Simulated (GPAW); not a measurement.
**CdS (Hawleyite): dielectric function**

Aim: the dielectric function of CdS (Hawleyite), with and without local fields.

Method: LDA and many-body steps on it, plane waves, in GPAW 26.7.0.

### 1. The structure

The structure is cubic, space group F-43m (No. 216). Conventional cell: a = 5.833 Å, b = 5.833 Å, c = 5.833 Å, α = 90.00°, β = 90.00°, γ = 90.00°. Nearest to Cd lie 4 S at 2.53 Å. S has 4 Cd at 2.53 Å nearest. Farther neighbours and most contacts between anions are not listed.

As a file:

```xyz
2
Lattice="0.0000 2.9165 2.9165 2.9165 0.0000 2.9165 2.9165 2.9165 0.0000" Properties=species:S:1:pos:R:3 pbc="T T T"
Cd    0.0000    0.0000    0.0000
S     1.4582    1.4583    1.4582
```

The cell and positions come from the Crystallography Open Database and are kept as given unless a step says otherwise.

### 2. Empty states on the mesh, 10×10×10 mesh, 65 bands

This step: GPAW 26.7.0; DFT, LDA, plane waves, PAW.

The sums over transitions need many empty states on a uniform mesh; this step solves for them.

run.py reads:

```python
import json
import numpy as np
from gpaw.mpi import world
from gpaw import GPAW

calc = GPAW('gs.gpw').fixed_density(kpts={'size': (10, 10, 10), 'gamma': True},
    nbands=75,
    convergence={'bands': 65},
    txt='nscf.txt')
calc.write('full.gpw', mode='all')
res = {}
kpts = calc.get_ibz_k_points()
res['kpts'] = kpts
res['eigenvalues'] = [calc.get_eigenvalues(kpt=k) for k in range(len(kpts))]
res['n_electrons'] = calc.get_number_of_electrons()

if world.rank == 0:
    with open('result.json', 'w') as f:
        json.dump(res, f, default=lambda x: x.tolist())
```

Launch:

```bash
> mpirun -n 12 gpaw python run.py
```

Numbers of over 12 decimals in the logs are rounded to 6 here.

Log:

```text
Diagonalizing LCAO Hamiltonian
Converting LCAO to pw mode
convergence criteria:
- Maximum integral of absolute [eigenst]ate change: 4e-08 eV^2 / valence electron
maximum number of iterations: 100

SCF iterations
|iter     |     time |      energy | eigst |  dens |
|iter:   1|  |             | +3.96 |       |
|iter:   2|  |             | +2.72 |       |
|iter:   3|  |             | +1.51 |       |
[...]
|iter:  20|  |             | -7.04 |       |
|iter:  21|  |             | -7.33 |       |
|iter:  22|  |             | -7.55c|       |
SCF steps: 22
  __  _  _
 | _ |_)|_||  |
 |__||  | ||/\| - 26.7.0

Input parameters:
  mode=PW(ecut=450.000000),
  convergence={'bands': 65},
  gpts=array([21, 21, 21]),
  kpts=MonkhorstPack(size=(10, 10, 10), gamma=True),
  maxiter=100,
  nbands=75,
  occupations=Occupations(name='fermi-dirac', width=0.001, fixmagmom=False),
  parallel={},
  xc=XC(name='LDA')
# Writing to full.gpw (mode='all')
  [... matrices ...]

timing:  # [seconds]
  Total: 0.088  # ━━━━━━━━━━━━━━━━━━━━━━━━━━━━━━━━━━━━━━━━━━━━━━━━━━━━━━━━━━━
```

Elapsed: 30 s, on 12 MPI ranks of Arm Neoverse V1, shared host; peak memory 1.9 GiB.

Numbers from this step:

```yaml
gap: 0.8469 eV
k_of_the_valence_top: 0, 0, 0
k_of_the_conduction_bottom: 0, 0, 0
least_direct_gap: 0.8469 eV
k_points_computed: 47
lowest_point_of_the_top_converged_band_above_the_valence_top: 54.6804 eV
```

On this mesh the gap is 0.847 eV.

### 3. RPA response

The response function is computed on a frequency grid, with local fields up to the given cutoff.

This step: linear response, RPA, on LDA, plane waves, PAW.

run.py reads:

```python
import json
import numpy as np
from gpaw.mpi import world
from gpaw.response.df import DielectricFunction

df = DielectricFunction('full.gpw',
    ecut=50,
    nbands=65,
    eta=0.2,
    frequencies={'type': 'nonlinear', 'domega0': 0.05, 'omega2': 10.0},
    intraband=False,
    txt='df.txt')
res = {'optical': {}, 'eels': []}
for d in 'x':
    y0, y = df.get_dielectric_function(direction=d, xc='RPA', filename=None)
    res['optical'][d] = [y0.real, y0.imag, y.real, y.imag]
res['w'] = df.get_frequencies()
for q_c in [[0.1, 0, 0], [0.2, 0, 0], [0.5, 0, 0], [0.8, 0, 0], [1.2, 0, 0]]:
    res['eels'].append(df.get_eels_spectrum(q_c=q_c, xc='RPA', filename=None))

if world.rank == 0:
    with open('result.json', 'w') as f:
        json.dump(res, f, default=lambda x: x.tolist())
```

Launch:

```bash
> mpirun -n 12 gpaw python run.py
```

Log:

```text
Using integrator: PointIntegrator
NonLinearFrequencyDescriptor(from 0.000 to 70.750 eV, 361 points)
Nonperiodic BCs:  [False False False]
Using integrator: PointIntegrator
NonLinearFrequencyDescriptor(from 0.000 to 70.750 eV, 361 points)
Nonperiodic BCs:  [False False False]

Calculating chi0 body with:
    Ground state adapter containing:
    Number of spins: 1
    Number of kpoints: 1000
    Number of irreducible kpoints: 47
    Number of completely occupied states: 9
    Number of partially occupied states: 9
    Occupied states memory: 1.271805 M / cpu

    Linear response parametrization:
    q_c: [0.0, 0.0, 0.0]
    Number of frequency points: 361
    Planewave cutoff: 50.0
    Number of bands: 65
    Number of planewaves: 51
    Broadening (eta): 0.2
    comm.size: 12
    kncomm.size: 12
    blockcomm.size: 1

    Memory estimate of potentially large arrays:
        chi0_wGG: 14.327408 M / cpu
Integrating chi0 body.

Symmetries of q_c:
    Direct symmetries (Uq -> q): 24
    Indirect symmetries (TUq -> q): 24
In total 48 allowed symmetries.

  [... matrices ...]
47 groups of equivalent kpoints. 95.3% reduction.

Integral kind: spectral function

Calculating chi0 optical extensions with:
    Ground state adapter containing:
    Number of spins: 1
    Number of kpoints: 1000
    Number of irreducible kpoints: 47
    Number of completely occupied states: 9
    Number of partially occupied states: 9
    Occupied states memory: 1.271805 M / cpu

    Linear response parametrization:
    Number of frequency points: 361
    Planewave cutoff: 50.0
    Number of bands: 65
    Number of planewaves: 51
    Broadening (eta): 0.2
Integrating chi0 head and wings.

Symmetries of q_c:
    Direct symmetries (Uq -> q): 24
    Indirect symmetries (TUq -> q): 24
In total 48 allowed symmetries.

  [... matrices ...]
47 groups of equivalent kpoints. 95.3% reduction.

Integral kind: spectral function wings

Calculating chi0 body with:
    Ground state adapter containing:
    Number of spins: 1
    Number of kpoints: 1000
    Number of irreducible kpoints: 47
    Number of completely occupied states: 9
    Number of partially occupied states: 9
    Occupied states memory: 1.271805 M / cpu

    Linear response parametrization:
    q_c: [0.1, 0.0, 0.0]
    Number of frequency points: 361
    Planewave cutoff: 50.0
    Number of bands: 65
    Number of planewaves: 43
    Broadening (eta): 0.2
    comm.size: 12
    kncomm.size: 12
    blockcomm.size: 1

    Memory estimate of potentially large arrays:
        chi0_wGG: 10.185074 M / cpu
Integrating chi0 body.

Symmetries of q_c:
    Direct symmetries (Uq -> q): 6
    Indirect symmetries (TUq -> q): 0
In total 6 allowed symmetries.

  [... matrices ...]
220 groups of equivalent kpoints. 78.0% reduction.

Integral kind: spectral function

[... 4 further calls ...]
```

The job ended after 22 s (12 MPI ranks; peak memory 3.2 GiB).

Numbers from this step:

- ε at zero frequency: 6.916
- the same without local fields: 7.543

The static value is 6.92.

The ε₂ has structure finer than the step of the table below, so its rows give means over 2 eV, whole bins alone (the curve runs from 0 to 39.8 eV). Peaks (eV: height): xx, no local fields 5.8: 8.66; xx, local fields 4.0: 5.04, 5.8: 6.59.

RPA, broadening 0.2 eV. Table of ε₂ by photon energy; means over each step:

| photon energy (eV) | xx, no local fields | xx, local fields |
| --- | --- | --- |
| 2 | 2.03 | 2.00 |
| 4 | 4.68 | 4.32 |
| 6 | 7.25 | 5.43 |
| 8 | 5.15 | 4.34 |
| 10 | 1.89 | 1.80 |
| 12 | 1.26 | 1.25 |
| 14 | 0.879 | 0.886 |
| 16 | 0.570 | 0.565 |
| 18 | 0.406 | 0.505 |
| 20 | 0.402 | 0.461 |
| 22 | 0.266 | 0.348 |
| 24 | 0.215 | 0.297 |
| 26 | 0.178 | 0.273 |
| 28 | 0.160 | 0.218 |
| 30 | 0.151 | 0.184 |
| 32 | 0.137 | 0.144 |
| 34 | 0.140 | 0.116 |
| 36 | 0.167 | 0.142 |
| 38 | 0.111 | 0.105 |

Optical limit, local fields. The loss function, xx by energy loss; read off at these points:

| energy loss (eV) | loss function, xx |
| --- | --- |
| 0.0 | 0 |
| 1.0 | 0.0329 |
| 2.0 | 0.0429 |
| 3.0 | 0.0623 |
| 4.0 | 0.0984 |
| 5.0 | 0.113 |
| 6.0 | 0.151 |
| 7.0 | 0.192 |
| 8.0 | 0.215 |
| 9.0 | 0.325 |
| 10.0 | 0.538 |
| 11.0 | 0.689 |
| 12.0 | 0.815 |
| 13.0 | 1.04 |
| 13.4 | 1.19 |
| 14.0 | 0.977 |
| 15.0 | 1.41 |
| 15.4 | 1.57 |
| 16.0 | 1.55 |
| 17.0 | 1.16 |
| 18.0 | 1.14 |
| 19.0 | 0.980 |
| 20.0 | 1.02 |
| 20.2 | 1.08 |
| 21.0 | 0.978 |
| 22.0 | 0.810 |
| 23.0 | 0.743 |
| 24.0 | 0.646 |
| 25.0 | 0.596 |
| 26.0 | 0.560 |
| 27.0 | 0.549 |
| 28.0 | 0.449 |
| 29.0 | 0.380 |
| 30.0 | 0.377 |
| 31.0 | 0.292 |
| 32.0 | 0.274 |
| 33.0 | 0.228 |
| 34.0 | 0.188 |
| 35.0 | 0.170 |
| 36.0 | 0.221 |
| 37.0 | 0.214 |
| 38.0 | 0.148 |
| 39.0 | 0.154 |

RPA, local fields; q along the first reciprocal vector. The -Im 1/eps(q) by energy loss; read off at these points:

| energy loss (eV) | q = 0.187 1/A | q = 0.373 1/A | q = 0.933 1/A | q = 1.493 1/A | q = 2.239 1/A |
| --- | --- | --- | --- | --- | --- |
| 0.0 | 0 | 0 | 0 | 0 | 0 |
| 1.0 | 0.00545 | 0.00285 | 0.00117 | 0.00105 | 5.8e-4 |
| 2.0 | 0.0386 | 0.0142 | 0.00273 | 0.00533 | 0.00203 |
| 3.0 | 0.0456 | 0.0416 | 0.00734 | 0.0124 | 0.00743 |
| 4.0 | 0.0958 | 0.0665 | 0.0164 | 0.0215 | 0.0144 |
| 5.0 | 0.114 | 0.115 | 0.0329 | 0.0367 | 0.0324 |
| 6.0 | 0.160 | 0.129 | 0.0801 | 0.0446 | 0.0453 |
| 7.0 | 0.183 | 0.188 | 0.130 | 0.0778 | 0.0605 |
| 8.0 | 0.195 | 0.192 | 0.166 | 0.104 | 0.0634 |
| 9.0 | 0.320 | 0.311 | 0.184 | 0.119 | 0.0708 |
| 10.0 | 0.547 | 0.508 | 0.295 | 0.157 | 0.0759 |
| 11.0 | 0.647 | 0.580 | 0.333 | 0.193 | 0.0971 |
| 12.0 | 0.744 | 0.674 | 0.510 | 0.212 | 0.105 |
| 13.0 | 0.974 | 0.891 | 0.433 | 0.243 | 0.106 |
| 13.4 | 1.07 | 0.909 | 0.402 | 0.214 | 0.0965 |
| 14.0 | 0.876 | 0.825 | 0.422 | 0.244 | 0.116 |
| 15.0 | 1.29 | 1.07 | 0.575 | 0.265 | 0.117 |
| 15.2 | 1.36 | 1.13 | 0.579 | 0.259 | 0.114 |
| 16.0 | 1.25 | 1.12 | 0.655 | 0.283 | 0.123 |
| 16.2 | 1.20 | 1.17 | 0.702 | 0.307 | 0.128 |
| 17.0 | 1.02 | 1.08 | 0.885 | 0.325 | 0.155 |
| 18.0 | 0.961 | 1.03 | 0.906 | 0.427 | 0.157 |
| 18.2 | 0.950 | 0.997 | 0.952 | 0.453 | 0.159 |
| 19.0 | 0.813 | 0.866 | 0.848 | 0.540 | 0.197 |
| 20.0 | 0.901 | 0.917 | 0.882 | 0.567 | 0.200 |
| 20.8 | 0.954 | 0.921 | 0.817 | 0.551 | 0.215 |
| 21.0 | 0.937 | 0.923 | 0.829 | 0.548 | 0.209 |
| 22.0 | 0.774 | 0.793 | 0.852 | 0.548 | 0.230 |
| 23.0 | 0.748 | 0.775 | 0.840 | 0.635 | 0.243 |
| 24.0 | 0.660 | 0.669 | 0.703 | 0.614 | 0.258 |
| 24.8 | 0.610 | 0.638 | 0.716 | 0.676 | 0.295 |
| 25.0 | 0.588 | 0.618 | 0.711 | 0.673 | 0.314 |
| 26.0 | 0.517 | 0.493 | 0.585 | 0.586 | 0.313 |
| 27.0 | 0.525 | 0.491 | 0.504 | 0.604 | 0.345 |
| 28.0 | 0.438 | 0.391 | 0.436 | 0.550 | 0.316 |
| 29.0 | 0.404 | 0.380 | 0.382 | 0.480 | 0.378 |
| 30.0 | 0.413 | 0.415 | 0.408 | 0.501 | 0.428 |
| 31.0 | 0.318 | 0.326 | 0.353 | 0.427 | 0.399 |
| 32.0 | 0.301 | 0.306 | 0.301 | 0.365 | 0.347 |
| 33.0 | 0.274 | 0.288 | 0.300 | 0.350 | 0.356 |
| 34.0 | 0.233 | 0.249 | 0.275 | 0.307 | 0.326 |
| 35.0 | 0.217 | 0.235 | 0.268 | 0.284 | 0.327 |
| 36.0 | 0.285 | 0.291 | 0.320 | 0.330 | 0.316 |
| 36.6 | 0.335 | 0.338 | 0.359 | 0.360 | 0.329 |
| 37.0 | 0.295 | 0.303 | 0.334 | 0.327 | 0.319 |
| 38.0 | 0.213 | 0.219 | 0.258 | 0.252 | 0.280 |
| 39.0 | 0.228 | 0.232 | 0.252 | 0.248 | 0.258 |

### 4. ALDA response

This step: linear response, ALDA, on LDA, plane waves, PAW.

Changes to run.py since step 3:

```diff
@@ -14,7 +14,7 @@
 for d in 'x':
-    y0, y = df.get_dielectric_function(direction=d, xc='RPA', filename=None)
+    y0, y = df.get_dielectric_function(direction=d, xc='ALDA', filename=None)
     res['optical'][d] = [y0.real, y0.imag, y.real, y.imag]
 res['w'] = df.get_frequencies()
-for q_c in [[0.1, 0, 0], [0.2, 0, 0], [0.5, 0, 0], [0.8, 0, 0], [1.2, 0, 0]]:
-    res['eels'].append(df.get_eels_spectrum(q_c=q_c, xc='RPA', filename=None))
+for q_c in [[0.5, 0, 0]]:
+    res['eels'].append(df.get_eels_spectrum(q_c=q_c, xc='ALDA', filename=None))
```

Launch:

```bash
> mpirun -n 12 gpaw python run.py
```

Log:

```text
Using integrator: PointIntegrator
NonLinearFrequencyDescriptor(from 0.000 to 70.750 eV, 361 points)
Nonperiodic BCs:  [False False False]
Using integrator: PointIntegrator
NonLinearFrequencyDescriptor(from 0.000 to 70.750 eV, 361 points)
Nonperiodic BCs:  [False False False]

Calculating chi0 body with:
    Ground state adapter containing:
    Number of spins: 1
    Number of kpoints: 1000
    Number of irreducible kpoints: 47
    Number of completely occupied states: 9
    Number of partially occupied states: 9
    Occupied states memory: 1.271805 M / cpu

    Linear response parametrization:
    q_c: [0.0, 0.0, 0.0]
    Number of frequency points: 361
    Planewave cutoff: 50.0
    Number of bands: 65
    Number of planewaves: 51
    Broadening (eta): 0.2
    comm.size: 12
    kncomm.size: 12
    blockcomm.size: 1

    Memory estimate of potentially large arrays:
        chi0_wGG: 14.327408 M / cpu
Integrating chi0 body.

Symmetries of q_c:
    Direct symmetries (Uq -> q): 24
    Indirect symmetries (TUq -> q): 24
In total 48 allowed symmetries.

  [... matrices ...]
47 groups of equivalent kpoints. 95.3% reduction.

Integral kind: spectral function

Calculating chi0 optical extensions with:
    Ground state adapter containing:
    Number of spins: 1
    Number of kpoints: 1000
    Number of irreducible kpoints: 47
    Number of completely occupied states: 9
    Number of partially occupied states: 9
    Occupied states memory: 1.271805 M / cpu

    Linear response parametrization:
    Number of frequency points: 361
    Planewave cutoff: 50.0
    Number of bands: 65
    Number of planewaves: 51
    Broadening (eta): 0.2
Integrating chi0 head and wings.

Symmetries of q_c:
    Direct symmetries (Uq -> q): 24
    Indirect symmetries (TUq -> q): 24
[...]
(0,0)   1.00000000  0.99994722  yes
      (1,-1)  0.00000000  0.00000000  yes
      (1,0)   0.00000000  0.00000000  yes
[...]
In total: 1.000000 of the surface norm square is covered on average
      In total: 1.000000 of the surface norm square could be covered on average

    RSHE of atom 1
      (l,m)   max weight  avg weight  included
[...]
In total: 1.000000 of the surface norm square is covered on average
      In total: 1.000000 of the surface norm square could be covered on average

  [... matrices ...]

Calculating chi0 body with:
    Ground state adapter containing:
    Number of spins: 1
    Number of kpoints: 1000
    Number of irreducible kpoints: 47
    Number of completely occupied states: 9
    Number of partially occupied states: 9
    Occupied states memory: 1.271805 M / cpu

    Linear response parametrization:
    q_c: [0.5, 0.0, 0.0]
    Number of frequency points: 361
    Planewave cutoff: 50.0
    Number of bands: 65
    Number of planewaves: 40
    Broadening (eta): 0.2
    comm.size: 12
    kncomm.size: 12
    blockcomm.size: 1

    Memory estimate of potentially large arrays:
        chi0_wGG: 8.8134765625 M / cpu
Integrating chi0 body.

Symmetries of q_c:
    Direct symmetries (Uq -> q): 6
    Indirect symmetries (TUq -> q): 6
In total 12 allowed symmetries.

  [... matrices ...]
116 groups of equivalent kpoints. 88.4% reduction.

Integral kind: spectral function

Calculating ALDA kernel
Calculating f(G)
    Calculating PAW corrections

    RSHE of atom 0
      (l,m)   max weight  avg weight  included
[...]
[... further lines of this kind ...]
      In total: 1.000000 of the surface norm square is covered on average
      In total: 1.000000 of the surface norm square could be covered on average

    RSHE of atom 1
      (l,m)   max weight  avg weight  included
[...]
(4,-2)  0.00000000  0.00000000  yes
      (4,-1)  0.00000000  0.00000000  yes
      In total: 1.000000 of the surface norm square is covered on average
      In total: 1.000000 of the surface norm square could be covered on average
```

Elapsed: 7.2 s, on 12 MPI ranks; peak memory 3.3 GiB; 80 s of CPU time.

This step gave:

| Quantity | Value |
| --- | --- |
| ε at zero frequency | 7.218 |
| the same without local fields | 7.543 |

The static value is 7.22.

The ε₂ has structure finer than the step of the table below, so its rows give means over 1 eV, whole bins alone (the curve runs from 0 to 39.8 eV). Peaks (eV: height): xx, no local fields 5.8: 8.66; xx, local fields 4.0: 5.48, 5.8: 6.86, 7.4: 5.59.

ALDA, broadening 0.2 eV. Table of ε₂ by photon energy; means over each step:

| photon energy (eV) | xx, no local fields | xx, local fields |
| --- | --- | --- |
| 1 | 1.21 | 1.26 |
| 2 | 2.01 | 2.12 |
| 3 | 3.29 | 3.45 |
| 4 | 4.95 | 5.02 |
| 5 | 5.83 | 5.29 |
| 6 | 7.77 | 6.12 |
| 7 | 7.03 | 5.10 |
| 8 | 5.22 | 4.70 |
| 9 | 2.59 | 2.65 |
| 10 | 1.81 | 1.75 |
| 11 | 1.63 | 1.53 |
| 12 | 1.23 | 1.26 |
| 13 | 0.925 | 0.944 |
| 14 | 0.954 | 0.941 |
| 15 | 0.687 | 0.687 |
| 16 | 0.566 | 0.540 |
| 17 | 0.516 | 0.561 |
| 18 | 0.380 | 0.498 |
| 19 | 0.396 | 0.455 |
| 20 | 0.420 | 0.488 |
| 21 | 0.304 | 0.394 |
| 22 | 0.267 | 0.351 |
| 23 | 0.233 | 0.312 |
| 24 | 0.227 | 0.302 |
| 25 | 0.185 | 0.267 |
| 26 | 0.180 | 0.251 |
| 27 | 0.174 | 0.230 |
| 28 | 0.155 | 0.187 |
| 29 | 0.167 | 0.181 |
| 30 | 0.154 | 0.171 |
| 31 | 0.122 | 0.132 |
| 32 | 0.143 | 0.134 |
| 33 | 0.143 | 0.124 |
| 34 | 0.136 | 0.113 |
| 35 | 0.159 | 0.121 |
| 36 | 0.179 | 0.159 |
| 37 | 0.127 | 0.132 |
| 38 | 0.107 | 0.101 |
| 39 | 0.111 | 0.104 |

### 5. RPA response, local-field cutoff (10×10×10 mesh, 65 bands, screening to 15 eV, broadening 0.2 eV)

This step: linear response, RPA, on LDA, plane waves, PAW.

Changes to run.py since step 4:

```diff
@@ -6,3 +6,3 @@
 df = DielectricFunction('full.gpw',
-    ecut=50,
+    ecut=15,
     nbands=65,
@@ -14,3 +14,3 @@
 for d in 'x':
-    y0, y = df.get_dielectric_function(direction=d, xc='ALDA', filename=None)
+    y0, y = df.get_dielectric_function(direction=d, xc='RPA', filename=None)
     res['optical'][d] = [y0.real, y0.imag, y.real, y.imag]
@@ -18,3 +18,3 @@
 for q_c in [[0.5, 0, 0]]:
-    res['eels'].append(df.get_eels_spectrum(q_c=q_c, xc='ALDA', filename=None))
+    res['eels'].append(df.get_eels_spectrum(q_c=q_c, xc='RPA', filename=None))
```

Launch:

```bash
> mpirun -n 12 gpaw python run.py
```

Log:

```text
Using integrator: PointIntegrator
NonLinearFrequencyDescriptor(from 0.000 to 70.750 eV, 361 points)
Nonperiodic BCs:  [False False False]
Using integrator: PointIntegrator
NonLinearFrequencyDescriptor(from 0.000 to 70.750 eV, 361 points)
Nonperiodic BCs:  [False False False]

Calculating chi0 body with:
    Ground state adapter containing:
    Number of spins: 1
    Number of kpoints: 1000
    Number of irreducible kpoints: 47
    Number of completely occupied states: 9
    Number of partially occupied states: 9
    Occupied states memory: 1.271805 M / cpu

    Linear response parametrization:
    q_c: [0.0, 0.0, 0.0]
    Number of frequency points: 361
    Planewave cutoff: 15.0
    Number of bands: 65
    Number of planewaves: 9
    Broadening (eta): 0.2
    comm.size: 12
    kncomm.size: 12
    blockcomm.size: 1

    Memory estimate of potentially large arrays:
        chi0_wGG: 0.446182 M / cpu
Integrating chi0 body.

Symmetries of q_c:
    Direct symmetries (Uq -> q): 24
    Indirect symmetries (TUq -> q): 24
In total 48 allowed symmetries.

  [... matrices ...]
47 groups of equivalent kpoints. 95.3% reduction.

Integral kind: spectral function

Calculating chi0 optical extensions with:
    Ground state adapter containing:
    Number of spins: 1
    Number of kpoints: 1000
    Number of irreducible kpoints: 47
    Number of completely occupied states: 9
    Number of partially occupied states: 9
    Occupied states memory: 1.271805 M / cpu

    Linear response parametrization:
    Number of frequency points: 361
    Planewave cutoff: 15.0
    Number of bands: 65
    Number of planewaves: 9
    Broadening (eta): 0.2
Integrating chi0 head and wings.

Symmetries of q_c:
    Direct symmetries (Uq -> q): 24
    Indirect symmetries (TUq -> q): 24
In total 48 allowed symmetries.

  [... matrices ...]
47 groups of equivalent kpoints. 95.3% reduction.

Integral kind: spectral function wings

Calculating chi0 body with:
    Ground state adapter containing:
    Number of spins: 1
    Number of kpoints: 1000
    Number of irreducible kpoints: 47
    Number of completely occupied states: 9
    Number of partially occupied states: 9
    Occupied states memory: 1.271805 M / cpu

    Linear response parametrization:
    q_c: [0.5, 0.0, 0.0]
    Number of frequency points: 361
    Planewave cutoff: 15.0
    Number of bands: 65
    Number of planewaves: 8
    Broadening (eta): 0.2
    comm.size: 12
    kncomm.size: 12
    blockcomm.size: 1

    Memory estimate of potentially large arrays:
        chi0_wGG: 0.3525390625 M / cpu
Integrating chi0 body.

Symmetries of q_c:
    Direct symmetries (Uq -> q): 6
    Indirect symmetries (TUq -> q): 6
In total 12 allowed symmetries.

  [... matrices ...]
116 groups of equivalent kpoints. 88.4% reduction.

Integral kind: spectral function
```

It took 7.9 s on 12 MPI ranks; peak memory 2.9 GiB; 82 s of CPU time.

Numbers from this step:

```yaml
eps_at_zero_frequency: 7.027
the_same_without_local_fields: 7.543
```

The static value is 7.03.

(Continued in part 2 of 2.)

[Paths, hosts, dates, memory and timing lines, banners, echoed tables and standing remarks are left out of the program output.]

[Logs are printed without paths, hosts, clocks, repeated set-up lines and the standing remarks that a program may print on its own settings, such as how far it seeks lower states.]

[Runs of the session that timed out or met a known fault of the program may be left out.]

[Hosts, paths, dates, database ids (printed as entryN), source tags and the programs' standing remarks are cut or masked in the printed files.]
